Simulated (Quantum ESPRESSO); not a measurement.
# Magnetic state of CrB2 from several starts

Aim: find out which collinear order of CrB2 costs least.

Calculated with Quantum ESPRESSO 7.5; PBE; plane waves with GBRV 1.5 PBE potentials, no spin-orbit coupling.

**1. Starting point**

Symmetry: P6/mmm, No. 191, hexagonal system. Conventional cell: a = 2.970 Å, b = 2.970 Å, c = 3.070 Å, α = 90.00°, β = 90.00°, γ = 120.00°. Cr has 12 B at 2.30 Å nearest. Nearest to B lie 3 B at 1.71 Å and 6 Cr at 2.30 Å. Farther neighbours are not listed.

The cell comes from the Crystallography Open Database.

**2. Run 1 (ferro +)**

The signs are those of the starting moments on the seeded atoms, the atoms that are given a moment.

pw.in reads:

```
&CONTROL
  calculation = 'scf'
  prefix = 'pwscf'
  outdir = './tmp'
  pseudo_dir = './pseudo'
  disk_io = 'nowf'
/
&SYSTEM
  ibrav = 0
  nat = 3
  ntyp = 2
  ecutwfc = 40
  ecutrho = 280
  nbnd = 18
  occupations = 'smearing'
  smearing = 'fd'
  degauss = 0.00734986
  nspin = 2
  starting_magnetization(1) = 0.1786
  starting_magnetization(2) = 0
/
&ELECTRONS
  conv_thr = 6d-09
  electron_maxstep = 150
  mixing_beta = 0.3
/
ATOMIC_SPECIES
Cr     51.9961 cr_pbe_v1.5.uspp.F.UPF
B      10.8100 b_pbe_v1.4.uspp.F.UPF
CELL_PARAMETERS angstrom
   2.9700000000    0.0000000000    0.0000000000
  -1.4850000000    2.5720954492    0.0000000000
   0.0000000000    0.0000000000    3.0700000000
ATOMIC_POSITIONS crystal
Cr      0.0000000000    0.0000000000    0.0000000000
B       0.3333333333    0.6666666667    0.5000000000
B       0.6666666667    0.3333333333    0.5000000000
K_POINTS automatic
10 10 10 0 0 0
```

Started as:

```bash
> OMP_NUM_THREADS=1 mpirun -n 2 pw.x -nk 2 -in pw.in > pw.out
```

Log:

```text
Program PWSCF v.7.5 starts

     Message from routine setup:
     using ibrav=0 with symmetry is DISCOURAGED, use correct ibrav instead

     K-points division:     npool     =       2
     Subspace diagonalization in iterative solution of the eigenvalue problem:

     G-vector sticks info
     --------------------
     sticks:   dense  smooth     PW     G-vecs:    dense   smooth      PW
     Sum         595     349    109                12505     5399    1009

     Using Slab Decomposition

     bravais-lattice index     =            0
     lattice parameter (alat)  =       5.6125  a.u.
     unit-cell volume          =     158.2627 (a.u.)^3
     number of atoms/cell      =            3
     number of atomic types    =            2
     number of electrons       =        20.00
     number of Kohn-Sham states=           18
     kinetic-energy cutoff     =      40.0000  Ry
     charge density cutoff     =     280.0000  Ry
     scf convergence threshold =      6.0E-09
     mixing beta               =       0.3000
     number of iterations used =            8  plain     mixing
     Exchange-correlation=  SLA  PW   PBX  PBC
                           (   1   4   3   4   0   0   0)

     celldm(1)=   5.612487  celldm(2)=   0.000000  celldm(3)=   0.000000
     celldm(4)=   0.000000  celldm(5)=   0.000000  celldm(6)=   0.000000

     crystal axes: (cart. coord. in units of alat)
               a(1) = (   1.000000   0.000000   0.000000 )
               a(2) = (  -0.500000   0.866025   0.000000 )
               a(3) = (   0.000000   0.000000   1.033670 )

     reciprocal axes: (cart. coord. in units 2 pi/alat)
               b(1) = (  1.000000  0.577350 -0.000000 )
               b(2) = (  0.000000  1.154701  0.000000 )
               b(3) = (  0.000000 -0.000000  0.967427 )

     PseudoPot. # 1 for Cr read from file:
     cr_pbe_v1.5.uspp.F.UPF
     Pseudo is Ultrasoft + core correction, Zval = 14.0
     Generated by new atomic code, or converted to UPF format
     Using radial grid of  857 points,  6 beta functions with:
                l(1) =   0
                l(2) =   0
                l(3) =   1
                l(4) =   1
                l(5) =   2
                l(6) =   2
     Q(r) pseudized with  8 coefficients,  rinner =    0.950   0.950   0.950
                                                       0.950   0.950

     PseudoPot. # 2 for B  read from file:
     b_pbe_v1.4.uspp.F.UPF
     Pseudo is Ultrasoft + core correction, Zval =  3.0
     Generated by new atomic code, or converted to UPF format
     Using radial grid of  781 points,  4 beta functions with:
                l(1) =   0
                l(2) =   0
                l(3) =   1
                l(4) =   1
     Q(r) pseudized with  8 coefficients,  rinner =    1.100   1.100   1.100

     atomic species   valence    mass     pseudopotential
     Cr               14.00    51.99610     Cr( 1.00)
     B                 3.00    10.81000     B ( 1.00)

     Starting magnetic structure
     atomic species   magnetization
     Cr              0.179
     B               0.000

     24 Sym. Ops., with inversion, found

   Cartesian axes

     site n.     atom                  positions (alat units)
         1        Cr     tau(   1) = (   0.0000000   0.0000000   0.0000000  )
         2        B      tau(   2) = (  -0.0000000   0.5773503   0.5168350  )
         3        B      tau(   3) = (   0.5000000   0.2886751   0.5168350  )

     number of k points=    84  Fermi-Dirac smearing, width (Ry)=  0.0073
                       cart. coord. in units 2pi/alat
        k(    1) = (   0.0000000   0.0000000   0.0000000), wk =   0.0010000
        k(    2) = (   0.0000000   0.0000000   0.0967427), wk =   0.0020000
        k(    3) = (   0.0000000   0.0000000   0.1934853), wk =   0.0020000
        k(    4) = (   0.0000000   0.0000000   0.2902280), wk =   0.0020000
        k(    5) = (   0.0000000   0.0000000   0.3869707), wk =   0.0020000
        [... 79 further k-points ...]

     Dense  grid:    12505 G-vectors     FFT dimensions: (  30,  30,  32)

     Smooth grid:     5399 G-vectors     FFT dimensions: (  24,  24,  24)

     Check: negative core charge=   -0.000006
     Generating pointlists ...
     new r_m :   0.3196 (alat units)  1.7940 (a.u.) for type    1
     new r_m :   0.2382 (alat units)  1.3367 (a.u.) for type    2

     Initial potential from superposition of free atoms

     starting charge      18.9994, renormalised to      20.0000

     negative rho (up, down):  1.080E-03 7.474E-04
     Starting wfcs are   18 randomized atomic wfcs

     Self-consistent Calculation

     iteration #  1     ecut=    40.00 Ry     beta= 0.30
     Davidson diagonalization with overlap
     ethr =  1.00E-02,  avg # of iterations =  4.1

     negative rho (up, down):  1.212E-03 1.104E-03

     total energy              =    -187.24001399 Ry
     estimated scf accuracy    <       3.93162463 Ry

     total magnetization       =     0.69 Bohr mag/cell
     absolute magnetization    =     0.77 Bohr mag/cell

     iteration #  2     ecut=    40.00 Ry     beta= 0.30
     Davidson diagonalization with overlap
     ethr =  1.00E-02,  avg # of iterations =  2.3

     negative rho (up, down):  8.698E-04 1.079E-03

     total energy              =    -188.03030486 Ry
     estimated scf accuracy    <       2.00420035 Ry

     total magnetization       =     1.57 Bohr mag/cell
     absolute magnetization    =     1.89 Bohr mag/cell

     iteration #  3     ecut=    40.00 Ry     beta= 0.30
     Davidson diagonalization with overlap
     ethr =  1.00E-02,  avg # of iterations =  1.0

     negative rho (up, down):  6.208E-04 1.275E-03

     total energy              =    -188.34576173 Ry
     estimated scf accuracy    <       0.04766816 Ry

     total magnetization       =     1.53 Bohr mag/cell
     absolute magnetization    =     1.65 Bohr mag/cell

     [... further iterations left out ...]

     iteration # 11     ecut=    40.00 Ry     beta= 0.30
     Davidson diagonalization with overlap
     ethr =  8.61E-08,  avg # of iterations =  1.8

     negative rho (up, down):  2.879E-04 1.440E-03

     total energy              =    -188.35773171 Ry
     estimated scf accuracy    <       0.00000585 Ry

     total magnetization       =     1.30 Bohr mag/cell
     absolute magnetization    =     1.40 Bohr mag/cell

     iteration # 12     ecut=    40.00 Ry     beta= 0.30
     Davidson diagonalization with overlap
     ethr =  2.93E-08,  avg # of iterations =  1.7

     negative rho (up, down):  2.867E-04 1.441E-03

     total energy              =    -188.35773879 Ry
     estimated scf accuracy    <       0.00000003 Ry

     total magnetization       =     1.28 Bohr mag/cell
     absolute magnetization    =     1.39 Bohr mag/cell

     iteration # 13     ecut=    40.00 Ry     beta= 0.30
     Davidson diagonalization with overlap
     ethr =  1.47E-10,  avg # of iterations =  3.0

     negative rho (up, down):  2.864E-04 1.442E-03

     total energy              =    -188.35773888 Ry
     estimated scf accuracy    <       0.00000001 Ry

     total magnetization       =     1.29 Bohr mag/cell
     absolute magnetization    =     1.39 Bohr mag/cell

     iteration # 14     ecut=    40.00 Ry     beta= 0.30
     Davidson diagonalization with overlap
     ethr =  6.00E-11,  avg # of iterations =  2.0

     negative rho (up, down):  2.863E-04 1.442E-03

     Magnetic moment per site  (integrated on atomic sphere of radius R)
     atom   1 (R=0.320)  charge= 11.8108  magn=  1.2236
     atom   2 (R=0.238)  charge=  1.3351  magn= -0.0145
     atom   3 (R=0.238)  charge=  1.3351  magn= -0.0145

     End of self-consistent calculation

     Number of k-points >= 100: set verbosity='high' to print the bands.

     the Fermi energy is    16.4723 ev

!    total energy              =    -188.35773890 Ry
     estimated scf accuracy    <          2.5E-09 Ry
     smearing contrib. (-TS)   =      -0.00497061 Ry
     internal energy E=F+TS    =    -188.35276828 Ry

     The total energy is F=E-TS. E is the sum of the following terms:
     one-electron contribution =     -69.31014365 Ry
     hartree contribution      =      45.93187336 Ry
     xc contribution           =     -28.60851402 Ry
     ewald contribution        =    -136.36598398 Ry

     total magnetization       =     1.29 Bohr mag/cell
     absolute magnetization    =     1.39 Bohr mag/cell

     convergence has been achieved in  14 iterations

=------------------------------------------------------------------------------=
   JOB DONE.
=------------------------------------------------------------------------------=
```

The job ended after 16 s (2 MPI ranks of Arm Neoverse V2, shared host; peak memory 0.17 GiB).

Spin moment in the atom's sphere by atom:

```tsv
atom	spin moment in the atom's sphere (μB)
Cr1	1.22
B2	-0.01
B3	-0.01
```

Read from the output:

* smearing term TS: 0.06763 eV
* magnetization: 1.286 μB
* absolute magnetization: 1.388 μB
* final state: ferromagnetic

**3. Start 2: antiferro q=(0,1/2,0) +−**

This order needs a doubled cell of 6 atoms. The wavevector q is in fractions of the reciprocal vectors of the crystal's primitive cell, as the cells of these inputs are built from it; moments change sign between cells as cos(2π q·R).

pw.in reads:

```
&CONTROL
  calculation = 'scf'
  prefix = 'pwscf'
  outdir = './tmp'
  pseudo_dir = './pseudo'
  disk_io = 'nowf'
/
&SYSTEM
  ibrav = 0
  nat = 6
  ntyp = 3
  ecutwfc = 40
  ecutrho = 280
  nbnd = 29
  occupations = 'smearing'
  smearing = 'fd'
  degauss = 0.00734986
  nspin = 2
  starting_magnetization(1) = 0.1786
  starting_magnetization(2) = -0.1786
  starting_magnetization(3) = 0
/
&ELECTRONS
  conv_thr = 1.2d-08
  electron_maxstep = 150
  mixing_beta = 0.3
/
ATOMIC_SPECIES
Cr1    51.9961 cr_pbe_v1.5.uspp.F.UPF
Cr2    51.9961 cr_pbe_v1.5.uspp.F.UPF
B      10.8100 b_pbe_v1.4.uspp.F.UPF
CELL_PARAMETERS angstrom
   2.9700000000    0.0000000000    0.0000000000
  -2.9700000000    5.1441908984    0.0000000000
   0.0000000000    0.0000000000    3.0700000000
ATOMIC_POSITIONS crystal
Cr1     0.0000000000    0.0000000000    0.0000000000
Cr2     0.0000000000    0.5000000000    0.0000000000
B       0.3333333333    0.3333333334    0.5000000000
B       0.3333333333    0.8333333333    0.5000000000
B       0.6666666667    0.1666666666    0.5000000000
B       0.6666666667    0.6666666666    0.5000000000
K_POINTS automatic
10 5 10 0 0 0
```

Log:

```text
[banner, memory and clock lines left out]
Program PWSCF v.7.5 starts

     Message from routine setup:
     using ibrav=0 with symmetry is DISCOURAGED, use correct ibrav instead

     bravais-lattice index     =            0
     lattice parameter (alat)  =       5.6125  a.u.
     unit-cell volume          =     316.5254 (a.u.)^3
     number of atoms/cell      =            6
     number of atomic types    =            3
     number of electrons       =        40.00
     number of Kohn-Sham states=           29
     kinetic-energy cutoff     =      40.0000  Ry
     charge density cutoff     =     280.0000  Ry
     scf convergence threshold =      1.2E-08
     mixing beta               =       0.3000
     number of iterations used =            8  plain     mixing
     Exchange-correlation=  SLA  PW   PBX  PBC
                           (   1   4   3   4   0   0   0)

     celldm(1)=   5.612487  celldm(2)=   0.000000  celldm(3)=   0.000000
     celldm(4)=   0.000000  celldm(5)=   0.000000  celldm(6)=   0.000000

     crystal axes: (cart. coord. in units of alat)
               a(1) = (   1.000000   0.000000   0.000000 )
               a(2) = (  -1.000000   1.732051   0.000000 )
               a(3) = (   0.000000   0.000000   1.033670 )

     reciprocal axes: (cart. coord. in units 2 pi/alat)
               b(1) = (  1.000000  0.577350 -0.000000 )
               b(2) = (  0.000000  0.577350  0.000000 )
               b(3) = (  0.000000 -0.000000  0.967427 )

     PseudoPot. # 1 for Cr read from file:
     cr_pbe_v1.5.uspp.F.UPF
     Pseudo is Ultrasoft + core correction, Zval = 14.0

     PseudoPot. # 2 for Cr read from file:
     cr_pbe_v1.5.uspp.F.UPF
     Pseudo is Ultrasoft + core correction, Zval = 14.0

     PseudoPot. # 3 for B  read from file:
     b_pbe_v1.4.uspp.F.UPF
     Pseudo is Ultrasoft + core correction, Zval =  3.0

     atomic species   valence    mass     pseudopotential
     Cr1              14.00    51.99610     Cr( 1.00)
     Cr2              14.00    51.99610     Cr( 1.00)
     B                 3.00    10.81000     B ( 1.00)

     Starting magnetic structure
     atomic species   magnetization
     Cr1             0.179
     Cr2            -0.179
     B               0.000

      8 Sym. Ops., with inversion, found

   Cartesian axes

     site n.     atom                  positions (alat units)
         1        Cr1    tau(   1) = (   0.0000000   0.0000000   0.0000000  )
         2        Cr2    tau(   2) = (  -0.5000000   0.8660254   0.0000000  )
         3        B      tau(   3) = (  -0.0000000   0.5773503   0.5168350  )
         4        B      tau(   4) = (  -0.5000000   1.4433757   0.5168350  )
         5        B      tau(   5) = (   0.5000000   0.2886751   0.5168350  )
         6        B      tau(   6) = (   0.0000000   1.1547005   0.5168350  )

     number of k points=   108  Fermi-Dirac smearing, width (Ry)=  0.0073

     Number of k-points >= 100: set verbosity='high' to print them.

     Dense  grid:    25033 G-vectors     FFT dimensions: (  30,  60,  32)

     Smooth grid:    10819 G-vectors     FFT dimensions: (  24,  45,  24)

     Check: negative core charge=   -0.000006
     Generating pointlists ...
     new r_m :   0.3196 (alat units)  1.7940 (a.u.) for type    1
     new r_m :   0.3196 (alat units)  1.7940 (a.u.) for type    2
     new r_m :   0.2382 (alat units)  1.3367 (a.u.) for type    3

     Initial potential from superposition of free atoms

     starting charge      37.9988, renormalised to      40.0000

     negative rho (up, down):  1.827E-03 1.827E-03
     Starting wfcs are   36 randomized atomic wfcs

     Self-consistent Calculation

     iteration #  1     ecut=    40.00 Ry     beta= 0.30
     Davidson diagonalization with overlap
     ethr =  1.00E-02,  avg # of iterations =  3.3

     negative rho (up, down):  2.316E-03 2.316E-03

     total energy              =    -374.50822431 Ry
     estimated scf accuracy    <       7.79728891 Ry

     total magnetization       =     0.00 Bohr mag/cell
     absolute magnetization    =     1.62 Bohr mag/cell

     iteration #  2     ecut=    40.00 Ry     beta= 0.30
     Davidson diagonalization with overlap
     ethr =  1.00E-02,  avg # of iterations =  3.7

     negative rho (up, down):  1.947E-03 1.947E-03

     total energy              =    -376.07571077 Ry
     estimated scf accuracy    <       3.86536976 Ry

     total magnetization       =     0.00 Bohr mag/cell
     absolute magnetization    =     3.61 Bohr mag/cell

     [... further iterations left out ...]

     iteration # 14     ecut=    40.00 Ry     beta= 0.30
     Davidson diagonalization with overlap
     ethr =  6.32E-10,  avg # of iterations =  2.1

     negative rho (up, down):  1.729E-03 1.729E-03

     total energy              =    -376.72074639 Ry
     estimated scf accuracy    <       0.00000002 Ry

     total magnetization       =     0.00 Bohr mag/cell
     absolute magnetization    =     2.98 Bohr mag/cell

     iteration # 15     ecut=    40.00 Ry     beta= 0.30
     Davidson diagonalization with overlap
     ethr =  6.00E-11,  avg # of iterations =  2.6

     negative rho (up, down):  1.729E-03 1.729E-03

     Magnetic moment per site  (integrated on atomic sphere of radius R)
     atom   1 (R=0.320)  charge= 11.8105  magn=  1.2823
     atom   2 (R=0.320)  charge= 11.8104  magn= -1.2822
     atom   3 (R=0.238)  charge=  1.3357  magn=  0.0078
     atom   4 (R=0.238)  charge=  1.3357  magn= -0.0078
     atom   5 (R=0.238)  charge=  1.3357  magn= -0.0078
     atom   6 (R=0.238)  charge=  1.3357  magn=  0.0078

     End of self-consistent calculation

     Number of k-points >= 100: set verbosity='high' to print the bands.

     the Fermi energy is    16.5311 ev

!    total energy              =    -376.72074642 Ry
     estimated scf accuracy    <          6.3E-09 Ry
     smearing contrib. (-TS)   =      -0.00759323 Ry
     internal energy E=F+TS    =    -376.71315319 Ry

     The total energy is F=E-TS. E is the sum of the following terms:
     one-electron contribution =    -138.60955794 Ry
     hartree contribution      =      91.85727465 Ry
     xc contribution           =     -57.22890194 Ry
     ewald contribution        =    -272.73196797 Ry

     total magnetization       =     0.00 Bohr mag/cell
     absolute magnetization    =     2.98 Bohr mag/cell

     convergence has been achieved in  15 iterations
```

Run time: 86 s. Hardware: 2 MPI ranks; peak memory 0.31 GiB; 2.9 min of CPU time.

Spin moment in the atom's sphere by atom:

```tsv
atom	spin moment in the atom's sphere (μB)
Cr1	1.28
Cr2	-1.28
B3	0.01
B4	-0.01
B5	-0.01
B6	0.01
```

Numbers from this step:

```
smearing term TS       : 0.1033 eV
magnetization          : 0 μB
absolute magnetization : 2.978 μB
final state            : antiferromagnetic
```

**4. Run 3 (antiferro q=(0,0,1/2) +−)**

The cell is doubled to 6 atoms to hold this order.

pw.in reads:

```
&CONTROL
  calculation = 'scf'
  prefix = 'pwscf'
  outdir = './tmp'
  pseudo_dir = './pseudo'
  disk_io = 'nowf'
/
&SYSTEM
  ibrav = 0
  nat = 6
  ntyp = 3
  ecutwfc = 40
  ecutrho = 280
  nbnd = 29
  occupations = 'smearing'
  smearing = 'fd'
  degauss = 0.00734986
  nspin = 2
  starting_magnetization(1) = 0.1786
  starting_magnetization(2) = -0.1786
  starting_magnetization(3) = 0
/
&ELECTRONS
  conv_thr = 1.2d-08
  electron_maxstep = 150
  mixing_beta = 0.3
/
ATOMIC_SPECIES
Cr1    51.9961 cr_pbe_v1.5.uspp.F.UPF
Cr2    51.9961 cr_pbe_v1.5.uspp.F.UPF
B      10.8100 b_pbe_v1.4.uspp.F.UPF
CELL_PARAMETERS angstrom
   2.9700000000    0.0000000000    0.0000000000
  -1.4850000000    2.5720954492    0.0000000000
   0.0000000000    0.0000000000    6.1400000000
ATOMIC_POSITIONS crystal
Cr1     0.0000000000    0.0000000000    0.0000000000
Cr2     0.0000000000    0.0000000000    0.5000000000
B       0.3333333333    0.6666666667    0.2500000000
B       0.3333333333    0.6666666667    0.7500000000
B       0.6666666667    0.3333333333    0.2500000000
B       0.6666666667    0.3333333333    0.7500000000
K_POINTS automatic
10 10 5 0 0 0
```

Log:

```text
     [... lines left out ...]
Program PWSCF v.7.5 starts
     [... lines left out ...]
     number of atoms/cell      =            6
     [... lines left out ...]
     number of electrons       =        40.00
     number of Kohn-Sham states=           29
     kinetic-energy cutoff     =      40.0000  Ry
     charge density cutoff     =     280.0000  Ry
     scf convergence threshold =      1.2E-08
     [... lines left out ...]
     24 Sym. Ops., with inversion, found
     [... lines left out ...]
     number of k points=    42  Fermi-Dirac smearing, width (Ry)=  0.0073
     [... lines left out ...]
     iteration # 16     ecut=    40.00 Ry     beta= 0.30
     [... lines left out ...]
     Magnetic moment per site  (integrated on atomic sphere of radius R)
     atom   1 (R=0.320)  charge= 11.8093  magn=  1.3694
     atom   2 (R=0.320)  charge= 11.8092  magn= -1.3691
     atom   3 (R=0.238)  charge=  1.3377  magn= -0.0000
     atom   4 (R=0.238)  charge=  1.3377  magn= -0.0000
     atom   5 (R=0.238)  charge=  1.3377  magn= -0.0000
     atom   6 (R=0.238)  charge=  1.3377  magn= -0.0000
     [... lines left out ...]
     the Fermi energy is    16.4550 ev
!    total energy              =    -376.71329586 Ry
     estimated scf accuracy    <       0.00000001 Ry
     smearing contrib. (-TS)   =      -0.01217852 Ry
     [... lines left out ...]
     total magnetization       =     0.00 Bohr mag/cell
     absolute magnetization    =     3.23 Bohr mag/cell
     convergence has been achieved in  16 iterations
```

The job ended after 37 s (2 MPI ranks; peak memory 0.25 GiB; 75 s of CPU time).

Spin moment in the atom's sphere by atom:

```tsv
atom	spin moment in the atom's sphere (μB)
Cr1	1.37
Cr2	-1.37
B3	0.00
B4	0.00
B5	0.00
B6	0.00
```

Numbers from this step:

| Item | Value |
| --- | --- |
| smearing term TS | 0.1657 eV |
| magnetization | 0 μB |
| absolute magnetization | 3.234 μB |
| final state | antiferromagnetic |

[end of part 1 of 2]

[Logs and program files are shortened in this print: banners, set-up blocks, solver, clock and traceback lines can be left out without a mark of their own.]

[Logs are printed without paths, hosts, clocks, repeated set-up lines and the standing remarks that a program may print on its own settings, such as how far it seeks lower states.]

[Hosts, paths, dates, database ids (printed as entryN), source tags and the programs' standing remarks are cut or masked in the printed files.]

[Where a cell is said to come from a database of computed structures, the database is the Materials Project.]
